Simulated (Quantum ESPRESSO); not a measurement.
**PbS (Galena): functionals and potentials for phonons**

Wanted: the same phonon run on PbS (Galena) at several levels.

Method: DFT LDA, scalar-relativistic, plane waves, PseudoDojo norm-conserving pseudopotentials, in Quantum ESPRESSO 7.5.

Report form: the programs' logs are mostly left out.

The database entry behind the starting cell differs from later determinations by our own check (about 0.1 % short), so it need not match the best structure at ambient conditions.

**1. Starting point**

It takes space group Fm-3m (No. 225, cubic). Conventional cell: a = 5.931 Å, b = 5.931 Å, c = 5.931 Å, α = 90.00°, β = 90.00°, γ = 90.00°. Nearest to Pb lie 6 S at 2.97 Å. Nearest to S lie 6 Pb at 2.97 Å. Farther neighbours and most contacts between anions are not listed.

Structure file:

```cif
data_structure
_symmetry_space_group_name_H-M 'Fm-3m'
_symmetry_Int_Tables_number 225
_cell_length_a 5.9315
_cell_length_b 5.9315
_cell_length_c 5.9315
_cell_angle_alpha 90.000
_cell_angle_beta 90.000
_cell_angle_gamma 90.000
_cell_volume 208.69
loop_
_atom_site_label
_atom_site_type_symbol
_atom_site_symmetry_multiplicity
_atom_site_Wyckoff_symbol
_atom_site_fract_x
_atom_site_fract_y
_atom_site_fract_z
_atom_site_occupancy
Pb1 Pb 4 a 0.00000 0.00000 0.00000 1
S1 S 4 b 0.00000 0.50000 0.00000 1
```

**2. A first look**

A cheap run with smearing and empty bands tells whether the crystal has a gap, which decides between fixed occupations and smearing later on.

probe.in

```
 &control
    calculation='scf',
    prefix='x',
    outdir='./tmp',
    pseudo_dir='./pseudo',
    tprnfor=.true.,
    tstress=.true.,
    verbosity='high',
 /
 &system
    ibrav=2,
    celldm(1)=11.20891051,
    nat=2,
    ntyp=2,
    ecutwfc=56.0,
    occupations='smearing',
    smearing='gaussian',
    degauss=0.01,
 /
 &electrons
    conv_thr=1.0d-07,
    mixing_beta=0.7,
    electron_maxstep=100,
 /
ATOMIC_SPECIES
 Pb    207.2000  Pb.upf
 S      32.0600  S.upf
ATOMIC_POSITIONS crystal
 Pb     0.000000000   0.000000000   0.000000000
 S      0.500000000   0.500000000   0.500000000
K_POINTS automatic
 6 6 6 0 0 0
```

Run with:

```sh
OMP_NUM_THREADS=1 mpirun -n 4 pw.x -nk 4 -in probe.in > probe.out
```

It took 2.2 s on 4 MPI ranks of AMD EPYC 9R45, shared host; 7.8 s of CPU time.

This step gave:

```yaml
volume_per_atom: 26.09 Å³
pressure: -2.657 GPa
gap_on_the_k_mesh: 0.2439 eV
```

A gap of 0.24 eV on this mesh is too small to trust, so smearing is kept; the start stands at -2.7 GPa.

**3. Relaxation**

The relaxation runs at a cutoff a fifth above that of the response, since stress converges more slowly with the basis than frequencies do. Forces and stress are brought to rest with tight thresholds.

relax.in

```
 &control
    calculation='vc-relax',
    prefix='x',
    outdir='./tmp',
    pseudo_dir='./pseudo',
    tprnfor=.true.,
    tstress=.true.,
    forc_conv_thr=2.0d-05,
    etot_conv_thr=1.0d-07,
    nstep=40,
 /
 &system
    ibrav=2,
    celldm(1)=11.20891051,
    nat=2,
    ntyp=2,
    ecutwfc=67,
    occupations='smearing',
    smearing='gaussian',
    degauss=0.002,
 /
 &electrons
    conv_thr=1.0d-11,
    mixing_beta=0.7,
    electron_maxstep=100,
 /
 &ions
 /
 &cell
    press_conv_thr=0.2,
 /
ATOMIC_SPECIES
 Pb    207.2000  Pb.upf
 S      32.0600  S.upf
ATOMIC_POSITIONS crystal
 Pb     0.000000000   0.000000000   0.000000000
 S      0.500000000   0.500000000   0.500000000
K_POINTS automatic
 12 12 12 0 0 0
```

Run with:

```sh
OMP_NUM_THREADS=1 mpirun -n 4 pw.x -nk 4 -in relax.in > relax.out
```

Elapsed: 46 s, on 4 MPI ranks.

The steps of the relaxation:

```
step  energy less that of the first step (eV)  largest force (eV/Å)  pressure (GPa)  volume (Å³)
   1                                   0.0000                0.0000           -2.57        52.17
   2                                  -0.0094                0.0000           -1.84        51.49
   3                                  -0.0174                0.0000           -0.66        50.48
   4                                  -0.0184                0.0000            0.03        49.93
   5                                  -0.0184                0.0000            0.00        49.96
   6                                  -0.0184                0.0000            0.00        49.96
   7                                  -0.0184                0.0000            0.00        49.96
```

```
conventional cell, symmetrised  before  after  change
                         a (Å)   5.931  5.846  -1.4 %
                         b (Å)   5.931  5.846  -1.4 %
                         c (Å)   5.931  5.846  -1.4 %
              volume (Å³/atom)   26.09  24.98  -4.2 %
```

Final coordinates:

```xyz
2
Lattice="-2.9232 0.0000 2.9232 0.0000 2.9232 2.9232 -2.9232 2.9232 0.0000" Properties=species:S:1:pos:R:3 pbc="T T T"
Pb    0.0000    0.0000    0.0000
S    -2.9232    2.9232    2.9232
```

The last row of the table of steps is pw.x's closing run on a basis chosen anew for the final cell, so its energy can jump.

Read from the output:

* volume per atom: 24.98 Å³
* pressure: -0.001 GPa
* gap on the k-mesh: 0.07800 eV

The volume changes by -4.2 % from the cell with which this run began.

**4. Ground state**

Perturbation theory inherits every error of the wavefunctions, so the threshold is set near the limit of the arithmetic. Smearing stays on, as the first look found no gap above 0.3 eV.

scf.in

```
 &control
    calculation='scf',
    prefix='x',
    outdir='./tmp',
    pseudo_dir='./pseudo',
    tprnfor=.true.,
    tstress=.true.,
 /
 &system
    ibrav=2,
    celldm(1)=11.04818729,
    nat=2,
    ntyp=2,
    ecutwfc=56.0,
    occupations='smearing',
    smearing='gaussian',
    degauss=0.002,
 /
 &electrons
    conv_thr=1.0d-12,
    mixing_beta=0.7,
    electron_maxstep=100,
 /
ATOMIC_SPECIES
 Pb    207.2000  Pb.upf
 S      32.0600  S.upf
ATOMIC_POSITIONS crystal
 Pb     0.000000000   0.000000000   0.000000000
 S      0.500000000   0.500000000   0.500000000
K_POINTS automatic
 12 12 12 0 0 0
```

Run with:

```sh
OMP_NUM_THREADS=1 mpirun -n 4 pw.x -nk 4 -in scf.in > scf.out
```

The job ended after 6.4 s (4 MPI ranks; 25 s of CPU time).

This step gave:

```
pressure          : -0.005 GPa
gap on the k-mesh : 0.07790 eV
```

The cell stands at -0.005 GPa, close enough for phonons.

**5. Linear response at Γ**

At q = 0 one unit cell holds all displacements; symmetry groups them into irreducible representations that are solved one by one. With smeared occupations no response to a homogeneous field can be asked.

ph.in

```
phonons
 &inputph
    prefix='x',
    outdir='./tmp',
    fildyn='g.dyn',
    tr2_ph=1.0d-18,
    alpha_mix(1)=0.4,
    nmix_ph=8,
 /
0.000000000000 0.000000000000 0.000000000000
```

Run with:

```sh
OMP_NUM_THREADS=1 mpirun -n 4 ph.x -nk 4 -in ph.in > ph.out
```

Elapsed: 69 s, on 4 MPI ranks.

This step gave:

```yaml
largest_acoustic_frequency_at_the_zone_centre_before_the_sum_rule: -1.37 cm⁻¹
highest_optical_zone_centre_mode_no_lo_to_term: 69.36 cm⁻¹
lowest_optical_zone_centre_mode: 69.36 cm⁻¹
```

The acoustic modes at Γ come out as far as 1.4 cm⁻¹ from zero, where they should vanish, a small numerical error.

**6. Zone-centre analysis**

A rigid shift of the crystal must cost nothing, but grids and finite bases break this; the acoustic sum rule is imposed before the matrix is diagonalised again.

dynmat.in

```
 &input
    fildyn='g.dyn',
    asr='simple',
    fileig='dynmat.eig',
 /
```

Run with:

```sh
dynmat.x -in dynmat.in > dynmat.out
```

The job ended after 0.61 s (1 thread).

This step gave:

| Item | Value |
| --- | --- |
| highest optical zone-centre mode (no LO-TO term) | 69.37 cm⁻¹ |
| lowest optical zone-centre mode | 69.37 cm⁻¹ |

Unit eigenvectors of the mass-weighted matrix after the sum rule; no LO-TO term. The modes at Γ (shares of kinetic energy by element, %):

```
mode  frequency (cm⁻¹)  symmetry  Pb %  S %
   1               0.0  acoustic    87   13
   2               0.0  acoustic    87   13
   3               0.0  acoustic    87   13
   4              69.4       T1u    13   87
   5              69.4       T1u    13   87
   6              69.4       T1u    13   87
```

Displacements in mode 5 (69.4 cm⁻¹), the largest set to 1:
```
Pb1  0.00  0.00 -0.15
S2   0.00  0.00  1.00
```

The rule moves no optical mode by more than 0.1 cm⁻¹.

**7. Relaxing the cell and atoms, PBE, PseudoDojo NC**

Each level has its own equilibrium cell, and frequencies belong to that cell.

The potential files change with the level, under the same file names as before.

This step: DFT PBE, scalar-relativistic, plane waves, PseudoDojo norm-conserving pseudopotentials (Quantum ESPRESSO 7.5).

Edit relax.in of step 3 so:

```diff
@@ -13,6 +13,6 @@
     ibrav=2,
-    celldm(1)=11.20891051,
+    celldm(1)=11.04818729,
     nat=2,
     ntyp=2,
-    ecutwfc=67,
+    ecutwfc=74,
     occupations='smearing',
```

Run with:

```sh
OMP_NUM_THREADS=1 mpirun -n 4 pw.x -nk 4 -in relax.in > relax.out
```

Run time: 57 s. Hardware: 4 MPI ranks.

The steps of the relaxation:

```
step  energy less that of the first step (eV)  largest force (eV/Å)  pressure (GPa)  volume (Å³)
   1                                   0.0000                0.0000            5.22        49.96
   2                                  -0.0357                0.0000            3.35        51.30
   3                                  -0.0584                0.0000            1.52        52.80
   4                                  -0.0651                0.0000            0.13        54.13
   5                                  -0.0651                0.0000            0.01        54.25
   6                                  -0.0651                0.0000            0.00        54.26
   7                                  -0.0652                0.0000            0.00        54.26
```

```
conventional cell, symmetrised  before  after  change
                         a (Å)   5.846  6.010  +2.8 %
                         b (Å)   5.846  6.010  +2.8 %
                         c (Å)   5.846  6.010  +2.8 %
              volume (Å³/atom)   24.98  27.13  +8.6 %
```

Final coordinates:

```
CELL_PARAMETERS angstrom
-3.00481 0.00000 3.00481
0.00000 3.00481 3.00481
-3.00481 3.00481 0.00000
ATOMIC_POSITIONS crystal
Pb 0.00000 0.00000 0.00000
S 0.50000 0.50000 0.50000
```

Read from the output:

```
volume per atom   : 27.13 Å³
pressure          : -0.003000 GPa
gap on the k-mesh : 0.5040 eV
```

The volume changes by +8.6 % from the cell with which this run began.

**8. Self-consistent run for the response, PBE, PseudoDojo NC**

Edit scf.in of step 4 so:

```diff
@@ -10,6 +10,6 @@
     ibrav=2,
-    celldm(1)=11.04818729,
+    celldm(1)=11.35651729,
     nat=2,
     ntyp=2,
-    ecutwfc=56.0,
+    ecutwfc=62.0,
     occupations='smearing',
```

Run with:

```sh
OMP_NUM_THREADS=1 mpirun -n 4 pw.x -nk 4 -in scf.in > scf.out
```

The job ended after 11 s (4 MPI ranks; 43 s of CPU time).

This step gave:

```
pressure : -0.007000 GPa
```

**9. Self-consistent run for the response, PBE, PseudoDojo NC**

Edit scf.in of step 8 so:

```diff
@@ -14,5 +14,4 @@
     ecutwfc=62.0,
-    occupations='smearing',
-    smearing='gaussian',
-    degauss=0.002,
+    occupations='fixed',
+    nbnd=12,
  /
```

Wall time 9.5 s (4 MPI ranks); 37 s of CPU time.

Read from the output:

* pressure: -0.006000 GPa

**10. Zone-centre response, PBE, PseudoDojo NC**

It starts from a fresh copy of the ground state of step 9.

Edit ph.in of step 5 so:

```diff
@@ -6,4 +6,3 @@
     tr2_ph=1.0d-18,
-    alpha_mix(1)=0.4,
-    nmix_ph=8,
+    epsil=.true.,
  /
```

Run with:

```sh
OMP_NUM_THREADS=1 mpirun -n 4 ph.x -nk 4 -in ph.in > ph.out
```

Wall time 3 min (4 MPI ranks).

This step gave:

- miss of the charge sum rule: 0.001180 e
- largest acoustic frequency at the zone centre before the sum rule: -1.08 cm⁻¹
- highest optical zone-centre mode (no LO-TO term): 48.77 cm⁻¹
- lowest optical zone-centre mode: 48.77 cm⁻¹
- mean high-frequency dielectric constant: 16.07
- largest Born charge in size (third of the trace): 4.345 e

Born charge (rows field, columns displacement), before the sum rule (e), principal values of the symmetric part by kind of site:

```
atom  atoms with these values    low  middle   high   mean
 Pb1                        1   4.34    4.34   4.34   4.34
  S2                        1  -4.34   -4.34  -4.34  -4.34
```

In full for S2:

```
-4.34  0.00  0.00
 0.00 -4.34  0.00
 0.00  0.00 -4.34
```

The acoustic modes at Γ come out as far as 1.1 cm⁻¹ from zero, where they should vanish, a small numerical error; the Born charges miss their sum rule by 0.0012 e, which is good.

**11. Zone-centre analysis, PBE, PseudoDojo NC**

Edit dynmat.in of step 6 so:

```diff
@@ -4,2 +4,3 @@
     fileig='dynmat.eig',
+    lperm=.true.,
  /
```

Run with:

```sh
dynmat.x -in dynmat.in > dynmat.out
```

The job ended after 0.6 s (1 thread).

This step gave:

* highest optical zone-centre mode (no LO-TO term): 48.82 cm⁻¹
* lowest optical zone-centre mode: 48.82 cm⁻¹
* mean static dielectric constant: 274.7

Unit eigenvectors of the mass-weighted matrix after the sum rule; no LO-TO term. Modes at Γ, with each element's share of the kinetic energy:

```
mode  frequency (cm⁻¹)  symmetry  Pb %  S %
   1               0.0  acoustic    87   13
   2               0.0  acoustic    87   13
   3               0.0  acoustic    87   13
   4              48.8       T1u    13   87
   5              48.8       T1u    13   87
   6              48.8       T1u    13   87
```

With PBE and PseudoDojo NC the highest optical mode lies at 49 cm⁻¹, -29.6 % from the first level, in a cell 8.6 % larger.

**12. A frozen mode, PBE, PseudoDojo NC**

The atoms are moved along one mode, by 0.015 Å at most in any Cartesian component, and the restoring forces give its frequency without the response code: a check of the response kernel of this functional.

frozen.in

```
 &control
    calculation='scf',
    prefix='x',
    outdir='./tmp',
    pseudo_dir='./pseudo',
    tprnfor=.true.,
 /
 &system
    ibrav=2,
    celldm(1)=11.35651729,
    nat=2,
    ntyp=2,
    ecutwfc=62.0,
    occupations='fixed',
    nbnd=12,
 /
 &electrons
    conv_thr=1.0d-11,
    mixing_beta=0.7,
    electron_maxstep=100,
 /
ATOMIC_SPECIES
 Pb    207.2000  Pb.upf
 S      32.0600  S.upf
ATOMIC_POSITIONS crystal
 Pb    -0.000386250  -0.000386250   0.000386250
 S      0.502496002   0.502496002   0.497503998
K_POINTS automatic
 12 12 12 0 0 0
```

Run with:

```sh
OMP_NUM_THREADS=1 mpirun -n 4 pw.x -nk 4 -in frozen.in > frozen.out
```

The job ended after 19 s (4 MPI ranks; 73 s of CPU time).

This step gave:

```yaml
gap_on_the_k_mesh: 0.5066 eV
frequency_from_the_forces: 49.2 cm⁻¹
frequency_from_linear_response: 48.8 cm⁻¹
```

The forces give 49.2 cm⁻¹ against 48.8 cm⁻¹ from linear response after the sum rule.

**13. Relaxing the cell and atoms, PBE+D3(BJ), GBRV ultrasoft**

The potential files change with the level, under the same file names as before.

This step: DFT PBE+D3(BJ), scalar-relativistic, plane waves, GBRV ultrasoft pseudopotentials (Quantum ESPRESSO 7.5).

Edit relax.in of step 7 so:

```diff
@@ -16,3 +16,4 @@
     ntyp=2,
-    ecutwfc=74,
+    ecutwfc=48,
+    ecutrho=288.0,
     occupations='smearing',
@@ -20,2 +21,5 @@
     degauss=0.002,
+    vdw_corr='grimme-d3',
+    dftd3_version=4,
+    dftd3_threebody=.false.,
  /
```

Run with:

```sh
OMP_NUM_THREADS=1 mpirun -n 4 pw.x -nk 4 -in relax.in > relax.out
```

It took 41 s on 4 MPI ranks.

Step by step:

```
step  energy less that of the first step (eV)  largest force (eV/Å)  pressure (GPa)  volume (Å³)
   1                                   0.0000                0.0000            2.63        49.96
   2                                  -0.0091                0.0000            1.73        50.63
   3                                  -0.0150                0.0000            0.81        51.38
   4                                  -0.0168                0.0000            0.04        52.05
   5                                  -0.0168                0.0000            0.00        52.08
   6                                  -0.0168                0.0000            0.00        52.08
   7                                  -0.0175                0.0000            0.01        52.08
```

```
conventional cell, symmetrised  before  after  change
                         a (Å)   5.846  5.928  +1.4 %
                         b (Å)   5.846  5.928  +1.4 %
                         c (Å)   5.846  5.928  +1.4 %
              volume (Å³/atom)   24.98  26.04  +4.2 %
```

The relaxed structure:

```
CELL_PARAMETERS angstrom
-2.96402 0.00000 2.96402
0.00000 2.96402 2.96402
-2.96402 2.96402 0.00000
ATOMIC_POSITIONS crystal
Pb 0.00000 0.00000 0.00000
S 0.50000 0.50000 0.50000
```

Read from the output:

| Quantity | Value |
| --- | --- |
| volume per atom | 26.04 Å³ |
| pressure | 0.006000 GPa |
| gap on the k-mesh | 0.3612 eV |

The volume changes by +4.2 % from the cell with which this run began.

**14. Ground state, PBE+D3(BJ), GBRV ultrasoft**

Edit scf.in of step 9 so:

```diff
@@ -10,8 +10,13 @@
     ibrav=2,
-    celldm(1)=11.35651729,
+    celldm(1)=11.20235893,
     nat=2,
     ntyp=2,
-    ecutwfc=62.0,
-    occupations='fixed',
-    nbnd=12,
+    ecutwfc=40.0,
+    ecutrho=240.0,
+    occupations='smearing',
+    smearing='gaussian',
+    degauss=0.002,
+    vdw_corr='grimme-d3',
+    dftd3_version=4,
+    dftd3_threebody=.false.,
  /
```

Run with:

```sh
OMP_NUM_THREADS=1 mpirun -n 4 pw.x -nk 4 -in scf.in > scf.out
```

The job ended after 8 s (4 MPI ranks; 31 s of CPU time).

This step gave:

```yaml
pressure: 0.04400 GPa
gap_on_the_k_mesh: 0.3613 eV
```

**15. Ground state, PBE+D3(BJ), GBRV ultrasoft**

Edit scf.in of step 14 so:

```diff
@@ -15,5 +15,4 @@
     ecutrho=240.0,
-    occupations='smearing',
-    smearing='gaussian',
-    degauss=0.002,
+    occupations='fixed',
+    nbnd=12,
     vdw_corr='grimme-d3',
```

Run time: 8.9 s. Hardware: 4 MPI ranks.

This step gave:

```
pressure : 0.04300 GPa
```

**16. Hessian of the dispersion term, PBE+D3(BJ), GBRV ultrasoft**

The dispersion term is no part of the electronic response, so its second derivatives are made apart and read by ph.x.

d3hess.in

```
 &input
    prefix='x',
    outdir='./tmp',
    step=0.001,
 /
```

Run with:

```sh
d3hess.x -in d3hess.in > d3hess.out
```

It took 1.9 s on 1 thread.

**17. Linear response at Γ, PBE+D3(BJ), GBRV ultrasoft**

It starts from a fresh copy of the ground state of step 15.

ph.in is that of step 10.

Run with:

```sh
OMP_NUM_THREADS=1 mpirun -n 4 ph.x -nk 4 -in ph.in > ph.out
```

It took 1.7 min on 4 MPI ranks.

Read from the output:

```yaml
miss_of_the_charge_sum_rule: 0.002770 e
largest_acoustic_frequency_at_the_zone_centre_before_the_sum_rule: 4.47 cm⁻¹
highest_optical_zone_centre_mode_no_lo_to_term: 73.87 cm⁻¹
lowest_optical_zone_centre_mode: 73.87 cm⁻¹
mean_high_frequency_dielectric_constant: 18.50
largest_born_charge_in_size_third_of_the_trace: 4.317 e
```

Born charge (rows field, columns displacement), before the sum rule (e), principal values of the symmetric part by kind of site:

```
atom  atoms with these values    low  middle   high   mean
 Pb1                        1   4.31    4.31   4.31   4.31
  S2                        1  -4.32   -4.32  -4.32  -4.32
```

In full for Pb1:

```
4.31 0.00 0.00
0.00 4.31 0.00
0.00 0.00 4.31
```

The acoustic modes at Γ come out as far as 4.5 cm⁻¹ from zero, where they should vanish, a small numerical error; the Born charges miss their sum rule by 0.0028 e, which is good.

**18. Modes with the sum rule, PBE+D3(BJ), GBRV ultrasoft**

dynmat.in is that of step 11.

Run with:

```sh
dynmat.x -in dynmat.in > dynmat.out
```

Elapsed: 0.62 s, on 1 thread.

This step gave:

| Item | Value |
| --- | --- |
| highest optical zone-centre mode (no LO-TO term) | 72.92 cm⁻¹ |
| lowest optical zone-centre mode | 72.92 cm⁻¹ |
| mean static dielectric constant | 137.7 |

Unit eigenvectors of the mass-weighted matrix after the sum rule; no LO-TO term. Modes at Γ, with each element's share of the kinetic energy:

```
mode  frequency (cm⁻¹)  symmetry  Pb %  S %
   1               0.0  acoustic    87   13
   2               0.0  acoustic    87   13
   3               0.0  acoustic    87   13
   4              72.9       T1u    13   87
   5              72.9       T1u    13   87
   6              72.9       T1u    13   87
```

With PBE+D3(BJ) and GBRV ultrasoft the highest optical mode lies at 73 cm⁻¹, +5.1 % from the first level, in a cell 4.2 % larger.

**19. Check by a frozen phonon, PBE+D3(BJ), GBRV ultrasoft**

frozen.in

```
 &control
    calculation='scf',
    prefix='x',
    outdir='./tmp',
    pseudo_dir='./pseudo',
    tprnfor=.true.,
 /
 &system
    ibrav=2,
    celldm(1)=11.20235893,
    nat=2,
    ntyp=2,
    ecutwfc=40.0,
    ecutrho=240.0,
    occupations='fixed',
    nbnd=12,
    vdw_corr='grimme-d3',
    dftd3_version=4,
    dftd3_threebody=.false.,
 /
 &electrons
    conv_thr=1.0d-11,
    mixing_beta=0.7,
    electron_maxstep=100,
 /
ATOMIC_SPECIES
 Pb    207.2000  Pb.upf
 S      32.0600  S.upf
ATOMIC_POSITIONS crystal
 Pb     0.000314774  -0.000314774  -0.000468237
 S      0.497965634   0.502034366   0.503026334
K_POINTS automatic
 12 12 12 0 0 0
```

Run with:

```sh
OMP_NUM_THREADS=1 mpirun -n 4 pw.x -nk 4 -in frozen.in > frozen.out
```

It took 46 s on 4 MPI ranks.

Read from the output:

```
gap on the k-mesh              : 0.3639 eV
frequency from the forces      : 73.7 cm⁻¹
frequency from linear response : 72.9 cm⁻¹
```

The forces give 73.7 cm⁻¹ against 72.9 cm⁻¹ from linear response after the sum rule and 73.9 cm⁻¹ before it.

(Continued in part 2 of 2.)

[Host names and launcher messages were left out of these logs when they were recorded.]

[Logs are printed without paths, hosts, clocks, repeated set-up lines and the standing remarks that a program may print on its own settings, such as how far it seeks lower states.]

[Hosts, paths, dates, database ids (printed as entryN), source tags and the programs' standing remarks are cut or masked in the printed files.]
